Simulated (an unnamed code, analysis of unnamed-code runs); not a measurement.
**Preparing Si (Fd-3m) as a host crystal**

Aim: the runs on the perfect crystal Si (Fd-3m) that a defect calculation needs first.

Main program and level: unnamed code; plane-wave PAW DFT, r2SCAN; relaxation of the host's cell and atoms, in the first sound run; inputs show where later runs differ.

The experiments to compare with:

For Si, diamond cubic (unstructured n-type silicon wafer, reference for black silicon, 300 K), “Enhanced near-infrared absorber: two-step fabricated structured black silicon and its device application” (2018, pmc:6179974) gives, by absorptance spectroscopy with Tauc analysis: band gap (indirect optical gap from Tauc plot of Kubelka-Munk function) 1.12 eV [Extrapolated Tauc tangent of Kubelka-Munk function at room temperature; phonon-assisted …].

### Step 1. Starting point

The structure is cubic, space group Fd-3m (No. 227). The conventional cell has a = 5.433 Å, b = 5.433 Å, c = 5.433 Å, α = 90.00°, β = 90.00°, γ = 90.00°. Nearest to Si lie 4 Si at 2.35 Å.

### Step 2. Host cell relaxation

Lattice and positions are set free, within the symmetry that the program keeps.

cell/input.yaml

```yaml
crystal:
  lattice:
    - [0.0, 2.7163948, 2.7163948]
    - [2.7163948, 0.0, 2.7163948]
    - [2.7163948, 2.7163948, 0.0]
  atoms:
    - { symbol: Si, position: [0.0, 0.0, 0.0] }
    - { symbol: Si, position: [0.25, 0.25, 0.25] }
basis:
  ecutwfc: 500
  xc_grid: 2
hamiltonian:
  xc: r2scan
kpoints:
  mp_grid: { grid: [9, 9, 9] }
scf:
  occupations: { method: fixed }
  max_iter: 100
relax:
  f_tol: 0.005
  max_steps: 60
  cell: {}
output:
  forces: true
  stress: true
checkpoint:
  write: "../cell.run"
  compress: false
  write_wavefunctions: false
  write_every: 100000
```

Started as:

```sh
dft run input.yaml --threads 12 --pin off --max-ram 56524MiB --backend cuda --events-out ev --progress --plain --runs-dir out
```

Numbers of over 12 decimals in the logs are rounded to 6 here.

The log of the run:

```text
Engine: dft, aarch64-unknown-linux-gnu
[...]
Pseudopotential: Si, paw, valence charge 4, recommended cutoff 500 eV (meta_gga), Si.paw
Functional definition: r2SCAN
[...]
Crystal: 2 atoms, lattice volume = 40.087 Å³
Basis set: ecut = 500 eV, 965 PW (Γ), exchange–correlation on 60×60×60 points (8 copies of the dense FFT grid, shifted against one another)
Bands: 8, of which v1, the nominal top of the filled ones, is band 4 counted from 1 (3 counted from 0)
[...]
Space group: Fd-3m (ITA 227), of the structure as read, at distance tolerance 3.4e-5 Å
k-points: 35 of 729
[...]
Functional: x = r2scan, c = r2scan; τ floored in thin density (d = 2e-4 eV/Å³)
SCF iter   1: F=—  HF=-1278.116147 eV  |F-HF|=—  |Δ(HF+E_count)|=         —  Δρ=3.16e-3  dr2=2.97e-3  dr2_τ=1.25e-2  ethr=1.77e-3  ⟨swp⟩=4.2  Hψ=2030  notcnv=0  defer=58
[...]
SCF 4 converged in 3 iterations: F = -1278.132021 eV  dr2 = 2.49e-12
relax step   4: F+E_penalty+E_count = -1278.13202126 eV  Δ(F+E_penalty+E_count) = -1.553e-5 eV  max|allowed force component| = 6.592e-17 eV/Å  Δτ_max = 0.0000 Å  P = +0.001 GPa  Ω = 40.342 Å³  stress  [...]
basis re-selected at this cell: Δ(F+E_penalty+E_count) = -1.553e-5 eV, ΔP = -0.000 GPa vs the last step (what re-selecting the basis moved, of the pressure what is left beyond the Pulay correction tha [...]
SCF converged after 3 iterations
Free energy (F): -1278.132021 eV
[...]
Fermi energy:    6.076430 eV
--- Per-component energies (eV) ---
[...]
--- Forces (eV/Å), atoms counted from 1 ---
[...]
--- Stress (GPa, compression-positive) ---
        0.000895       0.000000      -0.000000
       -0.000000       0.000895      -0.000000
       -0.000000      -0.000000       0.000895
  P = ⅓ Tr σ = 0.0009 GPa (0.009 kbar)
--- Band table (eV; the first three rows and the last of 35) ---
[...]
--- Relaxed structure (3 steps of the walk, 3 accepted, 1 SCFs on fresh bases) ---
[...]
```

Elapsed: 1.8 s, on 1 × NVIDIA GB200 with 12 threads of Arm Neoverse V2, shared host; peak memory 1.1 GiB; 3 s of CPU time.

Relaxation path:

```tsv
step	energy less that of the first step (eV)	largest force component (eV/Å)	pressure (GPa)	volume (Å³)
1	0.0000	0.0000	0.62	40.09
2	-0.0005	0.0000	0.13	40.29
3	-0.0005	0.0000	0.00	40.34
4*	-0.0005	0.0000	0.00	40.34
```

Relaxation steps marked * repeat the geometry before them on a plane-wave basis chosen anew for their cell, so energy and pressure can jump there.

```tsv
conventional cell, symmetrised	before	after	change
a (Å)	5.433	5.444	+0.2 %
b (Å)	5.433	5.444	+0.2 %
c (Å)	5.433	5.444	+0.2 %
volume (Å³/atom)	20.04	20.17	+0.6 %
```

The relaxed structure:

```xyz
2
Lattice="0.0000 2.7221 2.7221 2.7221 0.0000 2.7221 2.7221 2.7221 0.0000" Properties=species:S:1:pos:R:3 pbc="T T T"
Si    0.0000    0.0000    0.0000
Si    1.3611    1.3611    1.3611
```

This step gave:

* pressure: 8.95e-4 GPa

The relaxation ends with a pressure of 0.00 GPa.

### Step 3. Dielectric tensors of the host

The response to a uniform electric field gives the electronic dielectric tensor.

This step: plane-wave PAW DFPT, PBEsol; dielectric tensors, Born charges and zone-centre modes of the host (unnamed code).

eps/input.yaml

```yaml
crystal:
  lattice:
    - [0.0, 2.7221231153, 2.7221231153]
    - [2.7221231153, 0.0, 2.7221231153]
    - [2.7221231153, 2.7221231153, 0.0]
  atoms:
    - { symbol: Si, position: [0.0, 0.0, 0.0] }
    - { symbol: Si, position: [0.25, 0.25, 0.25] }
basis:
  ecutwfc: 420
hamiltonian:
  xc: pbesol
kpoints:
  mp_grid: { grid: [8, 8, 8] }
scf:
  occupations: { method: fixed }
  max_iter: 100
phonons:
  method: dfpt
  dielectric: true
  rigid_motions: translations
```

The log of the run:

```text
[...]
Crystal: 2 atoms, lattice volume = 40.342 Å³
Basis set: ecut = 420 eV, 749 PW (Γ), exchange–correlation on 64×64×64 points (8 copies of the dense FFT grid, shifted against one another)
Bands: 8, of which v1, the nominal top of the filled ones, is band 4 counted from 1 (3 counted from 0)
[...]
k-points: 95 of 512 (irreducible under 4 space group operations, time reversal used)
[...]
SCF iter   1: F=—  HF=-1242.980998 eV  |F-HF|=—  |Δ(HF+E_count)|=         —  Δρ=2.84e-3  dr2=3.71e-3  ethr=1.77e-3  ⟨swp⟩=4.2  Hψ=5490  notcnv=0  defer=172
[...]
SCF iter   2: F=—  HF=-1242.980521 eV  |F-HF|=—  |Δ(HF+E_count)|=   4.76e-4  Δρ=1.11e-3  dr2=4.73e-4  ethr=4.63e-5  ⟨swp⟩=1.9  Hψ=1729  notcnv=0  defer=175
[...]
k-points: 60 of 512 (irreducible under 12 space group operations)
[...]
SCF iter   2: F=—  HF=-1242.984442 eV  |F-HF|=—  |Δ(HF+E_count)|=   1.32e-6  Δρ=4.97e-5  dr2=9.30e-7  ethr=8.42e-8
SCF iter   3: F=-1242.984442 eV  HF=-1242.984442 eV  |F-HF|=4.17e-9  |Δ(HF+E_count)|=   6.17e-8  Δρ=5.96e-6  dr2=8.21e-9  ethr=1.16e-8
SCF 1 converged in 3 iterations: F = -1242.984442 eV  dr2 = 8.21e-9
[...]
WARN: field response: ε∞ stands inside a basis, on 8×8×8 points; the force constants stand on the 8×8×8 k-mesh, whose period is 11.13 times the interband length at k = (0.0000, 0.0000, 0.0000), direct [...]
SCF converged after 6 iterations
Free energy (F): -1242.980462 eV
[...]
Fermi energy:    6.105149 eV
[...]
--- Band table (eV; the first three rows and the last of 95) ---
[...]
--- Phonons (Γ-DFPT): 1 representative perturbation + reference, on 95 of 512 k-points (Σ response iterations 5) ---
  k mesh reduced under 4 symmetry operations, with k and −k counted as one. Each operation leaves every solved perturbation unchanged. A smaller set is not considered because the run solves the response to a homogeneous field
  ASR residual: 2.602e-5 → 0.000e0 eV/Å²; symmetrization residual: 2.132e-14 eV/Å²
  ASR residual per site (eV/Å²): 2.60e-5 2.60e-5
  Γ frequencies (cm⁻¹): 0.00 0.00 0.00 506.02 506.02 506.02
  ε∞ (high-frequency dielectric tensor):
       13.315864    -0.000000    -0.000000
       -0.000000    13.315864    -0.000000
       -0.000000    -0.000000    13.315864
  ε⁰ (static dielectric tensor: ions relaxed, cell fixed):
       13.315864    -0.000000    -0.000000
       -0.000000    13.315864    -0.000000
       -0.000000    -0.000000    13.315864
  ε⁰ − ε∞ (ionic part):
        0.000000     0.000000    -0.000000
        0.000000     0.000000    -0.000000
       -0.000000    -0.000000     0.000000
  softest optical mode at Γ: 506.02 cm⁻¹; the repairs (sum rule, projections) moved no ω² at Γ by more than (0.50 cm⁻¹)²
  Born effective charges Z* (e; rows j = field, columns β = displacement):
    site 0:
         0.00000    0.00000   -0.00000
        -0.00000   -0.00000   -0.00000
         0.00000   -0.00000    0.00000
    site 1:
        -0.00000   -0.00000    0.00000
         0.00000    0.00000    0.00000
        -0.00000    0.00000   -0.00000
  Z* charge neutrality: 1.112e-3 e pre-enforcement
  solved inside a basis spanned on kpoints, on 8×8×8 k-points, its susceptibility summed on 12×12×12: ε∞ is read to err by 4.7e-2, Z* by 4.8e-3 e (field_mesh: kpoints solves on kpoints)
  optical modes at Γ without the LO–TO term, one row a degenerate level:
      ω (cm⁻¹)  modes    IR ((D/Å)²/amu)
        506.02      3             0.0000
  optical modes at Γ + LO–TO along q̂ = [1.0000, 0.0000, 0.0000]:
      ω (cm⁻¹)  modes    IR ((D/Å)²/amu)
        506.02      3             0.0000
  optical modes at Γ + LO–TO along q̂ = [0.0000, 1.0000, 0.0000]:
      ω (cm⁻¹)  modes    IR ((D/Å)²/amu)
        506.02      3             0.0000
  optical modes at Γ + LO–TO along q̂ = [0.0000, 0.0000, 1.0000]:
      ω (cm⁻¹)  modes    IR ((D/Å)²/amu)
        506.02      3             0.0000
[...]
```

It took 5.4 s on 1 × NVIDIA GB200 with 12 threads; peak memory 1.6 GiB; 21 s of CPU time.

Electronic dielectric tensor:

```
13.32  0.00  0.00
 0.00 13.32  0.00
 0.00  0.00 13.32
```

Static dielectric tensor:

```
13.32  0.00  0.00
 0.00 13.32  0.00
 0.00  0.00 13.32
```

The electronic dielectric tensor is isotropic, 13.32. The static dielectric tensor is isotropic, 13.32.

### Step 4. Primitive cell on a dense mesh

A dense mesh gives the host's converged energy, against which the supercell's sampling is tested.

This step: plane-wave PAW DFT, r2SCAN; single point of the host's primitive cell on a dense mesh (unnamed code).

dense/input.yaml

```yaml
crystal:
  lattice:
    - [0.0, 2.7221231153, 2.7221231153]
    - [2.7221231153, 0.0, 2.7221231153]
    - [2.7221231153, 2.7221231153, 0.0]
  atoms:
    - { symbol: Si, position: [0.0, 0.0, 0.0] }
    - { symbol: Si, position: [0.25, 0.25, 0.25] }
basis:
  ecutwfc: 500
  xc_grid: 2
hamiltonian:
  xc: r2scan
kpoints:
  mp_grid: { grid: [9, 9, 9] }
scf:
  occupations: { method: fermi_dirac, width: 0.01 }
  max_iter: 80
```

The log of the run:

```text
[...]
Crystal: 2 atoms, lattice volume = 40.342 Å³
Basis set: ecut = 500 eV, 965 PW (Γ), exchange–correlation on 60×60×60 points (8 copies of the dense FFT grid, shifted against one another)
Bands: 8, of which v1, the nominal top of the filled ones, is band 4 counted from 1 (3 counted from 0)
[...]
k-points: 35 of 729
[...]
SCF iter   1: F=—  HF=-1278.117040 eV  |F-HF|=—  |Δ(HF+E_count)|=         —  Δρ=3.14e-3  dr2=3.05e-3  dr2_τ=1.22e-2  ethr=1.77e-3  ⟨swp⟩=5.9  Hψ=2630  notcnv=0
[...]
SCF iter   2: F=—  HF=-1278.132100 eV  |F-HF|=—  |Δ(HF+E_count)|=   1.51e-2  Δρ=1.82e-3  dr2=9.13e-4  dr2_τ=4.68e-6  ethr=3.81e-5  ⟨swp⟩=2.1  Hψ=843  notcnv=0
[...]
SCF iter   5: F=-1278.132021 eV  HF=-1278.132021 eV  |F-HF|=2.94e-8  |Δ(HF+E_count)|=   5.05e-7  Δρ=1.36e-5  dr2=4.04e-8  dr2_τ=5.76e-10  ethr=2.50e-9  ⟨swp⟩=2.0  Hψ=420  notcnv=0
SCF iter   6: F=-1278.132021 eV  HF=-1278.132021 eV  |F-HF|=3.27e-11  |Δ(HF+E_count)|=   3.49e-8  Δρ=4.32e-7  dr2=3.92e-11  dr2_τ=2.63e-13  ethr=5.05e-10  ⟨swp⟩=1.0  Hψ=847  notcnv=0
SCF 1 converged in 6 iterations: F = -1278.132021 eV  dr2 = 3.92e-11
[...]
SCF converged after 6 iterations
Free energy (F): -1278.132021 eV
[...]
Fermi energy:    6.465348 eV
[...]
```

Wall time 1.3 s (1 × NVIDIA GB200 with 12 threads); peak memory 1 GiB.

The column dr2 measures how far the density is from self-consistency, as an energy; F and HF (Harris–Foulkes) agree once it is small.

### Step 5. Self-consistent run

This step: plane-wave PAW DFT, r2SCAN; single point of the defect-free supercell, a test of its k-points (unnamed code).

System of this step: Si (Fd-3m). The cell holds 216 atoms: 216 Si. Cell: a = 16.333 Å, b = 16.333 Å, c = 16.333 Å, α = 90.0°, β = 90.0°, γ = 90.0°.

pristine.sampling/input.yaml

```yaml
crystal:
  lattice:
    - [16.3327386918, 0.0, 0.0]
    - [0.0, 16.3327386918, 0.0]
    - [0.0, 0.0, 16.3327386918]
  atoms:
    - { symbol: Si, position: [0.0, 0.0, 0.0] }
    - { symbol: Si, position: [0.0, 0.1666666667, 0.1666666667] }
    - { symbol: Si, position: [0.1666666667, 0.0, 0.1666666667] }
    - { symbol: Si, position: [0.1666666667, 0.1666666667, 0.0] }
    - { symbol: Si, position: [0.0833333333, 0.0833333333, 0.0833333333] }
    - { symbol: Si, position: [0.0833333333, 0.25, 0.25] }
    - { symbol: Si, position: [0.25, 0.0833333333, 0.25] }
    - { symbol: Si, position: [0.25, 0.25, 0.0833333333] }
    - { symbol: Si, position: [0.0, 0.0, 0.3333333333] }
    - { symbol: Si, position: [0.0, 0.1666666667, 0.5] }
    - { symbol: Si, position: [0.1666666667, 0.0, 0.5] }
    - { symbol: Si, position: [0.1666666667, 0.1666666667, 0.3333333333] }
    - { symbol: Si, position: [0.0833333333, 0.0833333333, 0.4166666667] }
    - { symbol: Si, position: [0.0833333333, 0.25, 0.5833333333] }
    - { symbol: Si, position: [0.25, 0.0833333333, 0.5833333333] }
    - { symbol: Si, position: [0.25, 0.25, 0.4166666667] }
    - { symbol: Si, position: [0.0, 0.0, 0.6666666667] }
    - { symbol: Si, position: [0.0, 0.1666666667, 0.8333333333] }
    - { symbol: Si, position: [0.1666666667, 0.0, 0.8333333333] }
    - { symbol: Si, position: [0.1666666667, 0.1666666667, 0.6666666667] }
    - { symbol: Si, position: [0.0833333333, 0.0833333333, 0.75] }
    - { symbol: Si, position: [0.0833333333, 0.25, 0.9166666667] }
    - { symbol: Si, position: [0.25, 0.0833333333, 0.9166666667] }
    - { symbol: Si, position: [0.25, 0.25, 0.75] }
    - { symbol: Si, position: [0.0, 0.3333333333, 0.0] }
    - { symbol: Si, position: [0.0, 0.5, 0.1666666667] }
    - { symbol: Si, position: [0.1666666667, 0.3333333333, 0.1666666667] }
    - { symbol: Si, position: [0.1666666667, 0.5, 0.0] }
    - { symbol: Si, position: [0.0833333333, 0.4166666667, 0.0833333333] }
    - { symbol: Si, position: [0.0833333333, 0.5833333333, 0.25] }
[... 180 atom lines left out ...]
    - { symbol: Si, position: [0.8333333333, 0.6666666667, 0.8333333333] }
    - { symbol: Si, position: [0.8333333333, 0.8333333333, 0.6666666667] }
    - { symbol: Si, position: [0.75, 0.75, 0.75] }
    - { symbol: Si, position: [0.75, 0.9166666667, 0.9166666667] }
    - { symbol: Si, position: [0.9166666667, 0.75, 0.9166666667] }
    - { symbol: Si, position: [0.9166666667, 0.9166666667, 0.75] }
basis:
  ecutwfc: 500
  xc_grid: 2
hamiltonian:
  xc: r2scan
kpoints:
  mp_grid: { grid: [1, 1, 1] }
scf:
  occupations: { method: fermi_dirac, width: 0.01 }
  max_iter: 80
```

The log of the run:

```text
[...]
Crystal: 216 atoms, lattice volume = 4356.894 Å³
Basis set: ecut = 500 eV, 110699 PW (Γ), exchange–correlation on 240×240×240 points (8 copies of the dense FFT grid, shifted against one another)
Bands: 648, of which v1, the nominal top of the filled ones, is band 432 counted from 1 (431 counted from 0)
[...]
k-points: 1
[...]
SCF iter   2: F=—  HF=-138035.486450 eV  |F-HF|=—  |Δ(HF+E_count)|=    1.72e0  Δρ=2.26e-3  dr2=1.53e-1  dr2_τ=6.58e-4  ethr=3.77e-5  ⟨swp⟩=2.0  Hψ=1190  notcnv=0  defer=204
[...]
automatic band count: iteration 3 solves 500 bands in place of 648: the levels show a gap, and the empty bands left out lie too high to hold charge; the band table lists the bands solved (type scf.n_e [...]
[...]
SCF iter   5: F=—  HF=-138035.465942 eV  |F-HF|=—  |Δ(HF+E_count)|=   1.84e-4  Δρ=1.07e-5  dr2=2.56e-6  dr2_τ=4.01e-8  ethr=1.08e-8  ⟨swp⟩=2.0  Hψ=845  notcnv=0  defer=56
SCF iter   6: F=-138035.465944 eV  HF=-138035.465944 eV  |F-HF|=1.06e-7  |Δ(HF+E_count)|=   2.56e-6  Δρ=2.14e-6  dr2=1.05e-7  dr2_τ=1.97e-9  ethr=1.16e-10  ⟨swp⟩=3.0  Hψ=1168  notcnv=0
SCF 1 converged in 6 iterations: F = -138035.465944 eV  dr2 = 1.05e-7
[...]
SCF converged after 6 iterations
Free energy (F): -138035.465944 eV
[...]
Fermi energy:    6.535873 eV
[...]
```

Run time: 2.7 s. Hardware: 1 × NVIDIA GB200 with 12 threads; peak memory 1.9 GiB.

Numbers from this step:

```
energy over dense mesh : 0.01293 eV/atom
```

### Step 6. What came out

```
primitive cell vectors, lengths                                     : 3.850, 3.850, 3.850 Å
electronic dielectric constant                                      : 13.32
static dielectric constant                                          : 13.32
gap on the k-mesh of the response run (PBEsol)                      : 0.52 eV
energy an atom at the zone centre alone less that on the dense mesh : 0.013 eV
```

What this shows: Step 2: The cell grew by 0.6 % in volume. The k-mesh can miss the band edges, so this gap is an upper bound at this level. All at zero temperature.

Calculation against experiment:

| quantity | measured | r2SCAN |
| --- | --- | --- |
| band gap (gap on the k-mesh) (eV) | 1.12 | 0.78 (-0.34 eV) |

Measured values from pmc:6179974 (2018).

**Verdict.** The band gap is off by -0.34 eV. Local and semilocal functionals usually give gaps below the measured ones. The computed gap is read on a k-mesh, which can miss the band edges. An optical gap can lie under the band gap by the exciton's binding. Zero-point and thermal motion shift the measured gap.

[Logs are printed without paths, hosts, clocks, repeated set-up lines and the standing remarks that a program may print on its own settings, such as how far it seeks lower states.]

[Hosts, paths, dates, database ids (printed as entryN), source tags and the programs' standing remarks are cut or masked in the printed files.]

[Runs of the host that timed out are not shown.]

[For some hosts the program warned that the k-mesh of the response run may be too coarse for force constants and the static dielectric constant; such warnings are not always shown.]
